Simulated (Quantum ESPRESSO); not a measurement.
# Magnetic state of FeI2 from several starts, part 2 of 2

Aim: find out which collinear order of FeI2 costs least.

Quantum ESPRESSO 7.5; PBE with U = 4.5 eV on Fe d (ortho-atomic projectors); plane waves with GBRV 1.5 PBE potentials, no spin-orbit coupling.

So far, absolute magnetization (μB): step 2 (run 1, typed as ferro +) 4.03.

The database entry behind the starting cell has ideal inner coordinates that were not refined, so it need not match the best structure at ambient conditions.

## (3) Start 2: antiferro q=(0,1/2,0) +−

The cell is doubled to 6 atoms to hold this order. The wavevector q is in fractions of the reciprocal vectors of the crystal's primitive cell, as the cells of these inputs are built from it; moments change sign between cells as cos(2π q·R).

Input file pw.in:

```
&CONTROL
  calculation = 'scf'
  prefix = 'pwscf'
  outdir = './tmp'
  pseudo_dir = './pseudo'
  disk_io = 'nowf'
/
&SYSTEM
  ibrav = 0
  celldm(1) = 8
  nat = 6
  ntyp = 3
  ecutwfc = 40
  ecutrho = 280
  nbnd = 40
  occupations = 'smearing'
  smearing = 'fd'
  degauss = 0.00367493
  nspin = 2
  starting_magnetization(1) = 0.25
  starting_magnetization(2) = -0.25
  starting_magnetization(3) = 0
/
&ELECTRONS
  conv_thr = 1.2d-08
  electron_maxstep = 150
  mixing_beta = 0.3
/
ATOMIC_SPECIES
Fe1    55.8450 fe_pbe_v1.5.uspp.F.UPF
Fe2    55.8450 fe_pbe_v1.5.uspp.F.UPF
I     126.9045 i_pbe_v1.uspp.F.UPF
CELL_PARAMETERS alat
   0.9543116929360    0.0000000000000    0.0000000000000
  -0.9543116929360    1.6529163384274    0.0000000000000
   0.0000000000000    0.0000000000000    1.5944564176530
ATOMIC_POSITIONS crystal
Fe1     0.0000000000    0.0000000000    0.0000000000
Fe2     0.0000000000    0.5000000000    0.0000000000
I       0.3333333333    0.3333333334    0.2500000000
I       0.3333333333    0.8333333333    0.2500000000
I       0.6666666667    0.1666666666    0.7500000000
I       0.6666666667    0.6666666666    0.7500000000
K_POINTS automatic
6 3 6 0 0 0
HUBBARD {ortho-atomic}
U Fe1-3d 4.5000
U Fe2-3d 4.5000
```

The run is started by

```bash
OMP_NUM_THREADS=1 mpirun -n 4 pw.x -nk 4 -in pw.in > pw.out
```

What it wrote:

```text
[banner, memory and clock lines left out]
Program PWSCF v.7.5 starts

     Message from routine setup:
     using ibrav=0 with symmetry is DISCOURAGED, use correct ibrav instead

     bravais-lattice index     =            0
     lattice parameter (alat)  =       8.0000  a.u.
     unit-cell volume          =    1287.7268 (a.u.)^3
     number of atoms/cell      =            6
     number of atomic types    =            3
     number of electrons       =        60.00
     number of Kohn-Sham states=           40
     kinetic-energy cutoff     =      40.0000  Ry
     charge density cutoff     =     280.0000  Ry
     scf convergence threshold =      1.2E-08
     mixing beta               =       0.3000
     number of iterations used =            8  plain     mixing
     Exchange-correlation= SLA  PW   PBE  PBE
                           (   1   4   3   4   0   0   0)
     Hubbard projectors: ortho-atomic
     Hubbard parameters of DFT+U (Dudarev formulation) in eV:
     U(Fe1-3d) =  4.5000
     U(Fe2-3d) =  4.5000

     Internal variables: lda_plus_u =T, lda_plus_u_kind = 0

     Internal variables: orbital_resolved =F, hub_pot_fix =F, apply_U = F

     celldm(1)=   8.000000  celldm(2)=   0.000000  celldm(3)=   0.000000
     celldm(4)=   0.000000  celldm(5)=   0.000000  celldm(6)=   0.000000

     crystal axes: (cart. coord. in units of alat)
               a(1) = (   0.954312   0.000000   0.000000 )
               a(2) = (  -0.954312   1.652916   0.000000 )
               a(3) = (   0.000000   0.000000   1.594456 )

     reciprocal axes: (cart. coord. in units 2 pi/alat)
               b(1) = (  1.047876  0.604991 -0.000000 )
               b(2) = (  0.000000  0.604991  0.000000 )
               b(3) = (  0.000000 -0.000000  0.627173 )

     PseudoPot. # 1 for Fe read from file:
     fe_pbe_v1.5.uspp.F.UPF
     Pseudo is Ultrasoft + core correction, Zval = 16.0

     PseudoPot. # 2 for Fe read from file:
     fe_pbe_v1.5.uspp.F.UPF
     Pseudo is Ultrasoft + core correction, Zval = 16.0

     PseudoPot. # 3 for I  read from file:
     i_pbe_v1.uspp.F.UPF
     Pseudo is Ultrasoft + core correction, Zval =  7.0

     atomic species   valence    mass     pseudopotential
     Fe1              16.00    55.84500     Fe( 1.00)
     Fe2              16.00    55.84500     Fe( 1.00)
     I                 7.00   126.90450     I ( 1.00)

     Starting magnetic structure
     atomic species   magnetization
     Fe1             0.250
     Fe2            -0.250
     I               0.000

      4 Sym. Ops., with inversion, found

   Cartesian axes

     site n.     atom                  positions (alat units)
         1        Fe1    tau(   1) = (   0.0000000   0.0000000   0.0000000  )
         2        Fe2    tau(   2) = (  -0.4771558   0.8264582   0.0000000  )
         3        I      tau(   3) = (  -0.0000000   0.5509721   0.3986141  )
         4        I      tau(   4) = (  -0.4771558   1.3774303   0.3986141  )
         5        I      tau(   5) = (   0.4771558   0.2754861   1.1958423  )
         6        I      tau(   6) = (   0.0000000   1.1019442   1.1958423  )

     number of k points=    40  Fermi-Dirac smearing, width (Ry)=  0.0037
                       cart. coord. in units 2pi/alat
        k(    1) = (   0.0000000   0.0000000   0.0000000), wk =   0.0092593
        k(    2) = (   0.0000000   0.0000000   0.1045288), wk =   0.0185185
        k(    3) = (   0.0000000   0.0000000   0.2090577), wk =   0.0185185
        k(    4) = (   0.0000000   0.0000000  -0.3135865), wk =   0.0092593
        k(    5) = (   0.0000000   0.2016638   0.0000000), wk =   0.0185185
        [... 35 further k-points ...]

     Dense  grid:   101841 G-vectors     FFT dimensions: (  45,  81,  72)

     Smooth grid:    43929 G-vectors     FFT dimensions: (  32,  64,  54)

     Check: negative core charge=   -0.000011
     Generating pointlists ...
     new r_m :   0.2805 (alat units)  2.2442 (a.u.) for type    1
     new r_m :   0.2805 (alat units)  2.2442 (a.u.) for type    2
     new r_m :   0.2805 (alat units)  2.2442 (a.u.) for type    3

     Initial potential from superposition of free atoms

     starting charge      57.9996, renormalised to      60.0000

     STARTING HUBBARD OCCUPATIONS:

     =================== HUBBARD OCCUPATIONS ===================
     ------------------------ ATOM    1 ------------------------
     Tr[ns(  1)] (up, down, total) =   5.00000  0.00000  5.00000
     Atomic magnetic moment for atom   1 =   5.00000
     [... lines left out ...]
     ------------------------ ATOM    2 ------------------------
     Tr[ns(  2)] (up, down, total) =   0.00000  5.00000  5.00000
     Atomic magnetic moment for atom   2 =  -5.00000
     [... lines left out ...]
     Number of occupied Hubbard levels =   10.0000

     Atomic wfc used for Hubbard projectors are orthogonalized

     Starting wfcs are   42 randomized atomic wfcs

     Self-consistent Calculation

     iteration #  1     ecut=    40.00 Ry     beta= 0.30
     Davidson diagonalization with overlap
     ethr =  1.00E-02,  avg # of iterations =  3.1

     =================== HUBBARD OCCUPATIONS ===================
     ------------------------ ATOM    1 ------------------------
     Tr[ns(  1)] (up, down, total) =   4.95299  1.09334  6.04633
     Atomic magnetic moment for atom   1 =   3.85965
     [... lines left out ...]
     ------------------------ ATOM    2 ------------------------
     Tr[ns(  2)] (up, down, total) =   1.09006  4.95296  6.04303
     Atomic magnetic moment for atom   2 =  -3.86290
     [... lines left out ...]
     Number of occupied Hubbard levels =   12.0894

     Threshold (ethr) on eigenvalues was too large:
     Diagonalizing with lowered threshold

     Davidson diagonalization with overlap
     ethr =  5.46E-04,  avg # of iterations =  2.9

     total energy              =    -762.90720557 Ry
     estimated scf accuracy    <       0.38858133 Ry

     total magnetization       =     0.00 Bohr mag/cell
     absolute magnetization    =     8.12 Bohr mag/cell

     iteration #  2     ecut=    40.00 Ry     beta= 0.30
     Davidson diagonalization with overlap
     ethr =  6.48E-04,  avg # of iterations =  3.6

     total energy              =    -763.01341475 Ry
     estimated scf accuracy    <       0.15958672 Ry

     total magnetization       =    -0.03 Bohr mag/cell
     absolute magnetization    =     7.58 Bohr mag/cell

     [... further iterations left out ...]

     iteration # 53     ecut=    40.00 Ry     beta= 0.30
     Davidson diagonalization with overlap
     ethr =  3.02E-09,  avg # of iterations =  5.0

     total energy              =    -763.18370610 Ry
     estimated scf accuracy    <       0.00000027 Ry

     total magnetization       =     0.00 Bohr mag/cell
     absolute magnetization    =     7.75 Bohr mag/cell

     iteration # 54     ecut=    40.00 Ry     beta= 0.30
     Davidson diagonalization with overlap
     ethr =  4.43E-10,  avg # of iterations =  3.8

     Magnetic moment per site  (integrated on atomic sphere of radius R)
     atom   1 (R=0.281)  charge= 14.6079  magn=  3.6760
     atom   2 (R=0.281)  charge= 14.6081  magn= -3.6760
     atom   3 (R=0.281)  charge=  4.5580  magn= -0.0127
     atom   4 (R=0.281)  charge=  4.5582  magn=  0.0127
     atom   5 (R=0.281)  charge=  4.5582  magn=  0.0127
     atom   6 (R=0.281)  charge=  4.5580  magn= -0.0127

     End of self-consistent calculation

     =================== HUBBARD OCCUPATIONS ===================
     ------------------------ ATOM    1 ------------------------
     Tr[ns(  1)] (up, down, total) =   4.95507  1.23289  6.18797
     Atomic magnetic moment for atom   1 =   3.72218
     [... lines left out ...]
     ------------------------ ATOM    2 ------------------------
     Tr[ns(  2)] (up, down, total) =   1.23290  4.95507  6.18797
     Atomic magnetic moment for atom   2 =  -3.72218
     [... lines left out ...]
     Number of occupied Hubbard levels =   12.3759

     [... lines left out ...]
     the Fermi energy is     6.1980 ev

!    total energy              =    -763.18371612 Ry
     estimated scf accuracy    <          9.8E-09 Ry
     smearing contrib. (-TS)   =      -0.00000000 Ry
     internal energy E=F+TS    =    -763.18371612 Ry

     The total energy is F=E-TS. E is the sum of the following terms:
     one-electron contribution =    -508.85503700 Ry
     hartree contribution      =     272.45289185 Ry
     xc contribution           =    -252.20496091 Ry
     ewald contribution        =    -274.68015626 Ry
     Hubbard energy            =       0.10354621 Ry

     total magnetization       =     0.00 Bohr mag/cell
     absolute magnetization    =     7.75 Bohr mag/cell

     convergence has been achieved in  54 iterations
```

Wall time 18 min (4 MPI ranks of Intel Xeon at 2.50GHz (Skylake/Cascade Lake), shared host); peak memory 1.2 GiB.

Spin moment in the atom's sphere by atom:

```csv
atom,spin moment in the atom's sphere (μB)
Fe1,3.68
Fe2,-3.68
I3,-0.01
I4,0.01
I5,0.01
I6,-0.01
```

Read from the output:

* smearing term TS: 7.37e-11 eV
* magnetization: 0 μB
* absolute magnetization: 7.751 μB
* final state: antiferromagnetic

Spin density in the bc plane at fractional x = 0.000, with atoms of Fe within 0.2 Å of it.

Values in e/Å³, 10 rows by 16 columns, each cell a mean:
```
 2.4  0.3  0.0  0.0  0.0  0.0 -0.3 -2.4 -2.4 -0.3  0.0  0.0  0.0  0.0  0.3  2.4
 0.1  0.0  0.0  0.0  0.0  0.0  0.0 -0.1 -0.1  0.0  0.0  0.0  0.0  0.0  0.0  0.1
 0.0  0.0  0.0  0.0  0.0  0.0  0.0  0.0  0.0  0.0  0.0  0.0  0.0  0.0  0.0  0.0
 0.0  0.0  0.0  0.0  0.0  0.0  0.0  0.0  0.0  0.0  0.0  0.0  0.0  0.0  0.0  0.0
 0.0  0.0  0.0  0.0  0.0  0.0  0.0  0.0  0.0  0.0  0.0  0.0  0.0  0.0  0.0  0.0
 0.0  0.0  0.0  0.0  0.0  0.0  0.0  0.0  0.0  0.0  0.0  0.0  0.0  0.0  0.0  0.0
 0.0  0.0  0.0  0.0  0.0  0.0  0.0  0.0  0.0  0.0  0.0  0.0  0.0  0.0  0.0  0.0
 0.0  0.0  0.0  0.0  0.0  0.0  0.0  0.0  0.0  0.0  0.0  0.0  0.0  0.0  0.0  0.0
 0.3  0.1  0.0  0.0  0.0  0.0  0.0 -0.2 -0.3 -0.1  0.0  0.0  0.0  0.0  0.0  0.2
 4.5  0.6  0.0  0.0  0.0  0.0 -0.3 -3.0 -4.5 -0.6  0.0  0.0  0.0  0.0  0.3  3.0
```
Columns run along b (8.1 Å), rows up along c (6.8 Å). Atoms in or near the plane, at fractional coordinates: Fe at (0.00, 0.00), Fe at (0.50, 0.00).

Valence density in the bc plane at fractional x = 0.000, with atoms of Fe within 0.2 Å of it. It is the smooth field of the valence electrons, not physical close to the nuclei.

Values in e/Å³, 10 rows by 16 columns, each cell a mean:
```
10  1  0  0  0  0  1  8 10  1  0  0  0  0  1  8
 0  0  0  0  0  0  0  0  0  0  0  0  0  0  0  0
 0  0  0  0  0  0  0  0  0  0  0  0  0  0  0  0
 0  0  0  0  0  0  0  0  0  0  0  0  0  0  0  0
 0  0  0  0  0  0  0  0  0  0  0  0  0  0  0  0
 0  0  0  0  0  0  0  0  0  0  0  0  0  0  0  0
 0  0  0  0  0  0  0  0  0  0  0  0  0  0  0  0
 0  0  0  0  0  0  0  0  0  0  0  0  0  0  0  0
 1  0  0  0  0  0  0  1  1  0  0  0  0  0  0  1
15  2  0  0  0  0  1 13 15  2  0  0  0  0  1 13
```
Columns run along b (8.1 Å), rows up along c (6.8 Å). Atoms in or near the plane, at fractional coordinates: Fe at (0.00, 0.00), Fe at (0.50, 0.00).

## (4) Start 3: no spin polarisation

Input file pw.in:

```
&CONTROL
  calculation = 'scf'
  prefix = 'pwscf'
  outdir = './tmp'
  pseudo_dir = './pseudo'
  disk_io = 'nowf'
/
&SYSTEM
  ibrav = 0
  celldm(1) = 8
  nat = 3
  ntyp = 2
  ecutwfc = 40
  ecutrho = 280
  nbnd = 22
  occupations = 'smearing'
  smearing = 'fd'
  degauss = 0.00367493
/
&ELECTRONS
  conv_thr = 6d-09
  electron_maxstep = 150
  mixing_beta = 0.3
/
ATOMIC_SPECIES
Fe     55.8450 fe_pbe_v1.5.uspp.F.UPF
I     126.9045 i_pbe_v1.uspp.F.UPF
CELL_PARAMETERS alat
   0.9543116929360    0.0000000000000    0.0000000000000
  -0.4771558464680    0.8264581692137    0.0000000000000
   0.0000000000000    0.0000000000000    1.5944564176530
ATOMIC_POSITIONS crystal
Fe      0.0000000000    0.0000000000    0.0000000000
I       0.3333333333    0.6666666667    0.2500000000
I       0.6666666667    0.3333333333    0.7500000000
K_POINTS automatic
6 6 6 0 0 0
HUBBARD {ortho-atomic}
U Fe-3d 4.5000
```

What it wrote:

```text
     [... lines left out ...]
Program PWSCF v.7.5 starts
     [... lines left out ...]
     number of atoms/cell      =            3
     [... lines left out ...]
     number of electrons       =        30.00
     number of Kohn-Sham states=           22
     kinetic-energy cutoff     =      40.0000  Ry
     charge density cutoff     =     280.0000  Ry
     scf convergence threshold =      6.0E-09
     [... lines left out ...]
     12 Sym. Ops., with inversion, found
     [... lines left out ...]
     number of k points=    34  Fermi-Dirac smearing, width (Ry)=  0.0037
     [... lines left out ...]
     iteration # 15     ecut=    40.00 Ry     beta= 0.30
     [... lines left out ...]
     Tr[ns(  1)] =   6.49100
     [... lines left out ...]
     the Fermi energy is     5.7529 ev
!    total energy              =    -381.43005009 Ry
     estimated scf accuracy    <          1.1E-09 Ry
     smearing contrib. (-TS)   =      -0.00000000 Ry
     [... lines left out ...]
     convergence has been achieved in  15 iterations
```

It took 33 s on 4 MPI ranks; peak memory 0.48 GiB; 2.2 min of CPU time.

Numbers from this step:

```yaml
smearing_term_ts: 1.27e-10 eV
final_state: non-magnetic (no spin polarisation)
```

## (5) Energies of the orders

An order is kept where moments of 0.15 μB or more survive with the typed signs; meshes match where a doubled cell samples the same k points as the first cell.

Orders:

```
                   start        final state  typed order kept  energy over the lowest (meV a seeded atom)  largest site moment (μB)  net moment (μB a cell of the first run)  mesh matched  CPU time (s)
                 ferro +      ferromagnetic               yes                                       807.3                     3.619                                        4           yes         278.4
antiferro q=(0,1/2,0) +-  antiferromagnetic               yes                                           0                     3.676                                        0           yes          4311
    no spin polarisation       non-magnetic                 -                                        2202                         0                                        0           yes         129.6
```

## (6) Fillings of the first corrected shells

| start | type | spin | occupation numbers |
| --- | --- | --- | --- |
| ferro + | Fe | up | 0.989 0.989 0.990 0.992 0.992 |
| ferro + | Fe | down | 0.018 0.076 0.076 0.565 0.565 |
| antiferro q=(0,1/2,0) +- | Fe1 | up | 0.987 0.991 0.992 0.992 0.994 |
| antiferro q=(0,1/2,0) +- | Fe1 | down | 0.017 0.018 0.096 0.134 0.968 |
| antiferro q=(0,1/2,0) +- | Fe2 | up | 0.017 0.018 0.096 0.134 0.968 |
| antiferro q=(0,1/2,0) +- | Fe2 | down | 0.987 0.991 0.992 0.992 0.994 |

## (7) Summary of results

| Quantity | Value |
| --- | --- |
| moments, largest by run | 3.62, 3.68, 0 μB |
| spread of the energies of the runs with moments | 807 meV a seeded atom |

What this shows: Under a U these runs seem to end in unlike orbital states: the fillings of their corrected shells differ, or their energies lie too far apart for exchange alone. The differences are then no exchange energies, and the ranking says little of the magnetic order. Seeding all runs from one set of occupation matrices is the usual remedy.

[Logs and program files are shortened in this print: banners, set-up blocks, solver, clock and traceback lines can be left out without a mark of their own.]

[Logs are printed without paths, hosts, clocks, repeated set-up lines and the standing remarks that a program may print on its own settings, such as how far it seeks lower states.]

[Hosts, paths, dates, database ids (printed as entryN), source tags and the programs' standing remarks are cut or masked in the printed files.]

[Where a cell is said to come from a database of computed structures, the database is the Materials Project.]
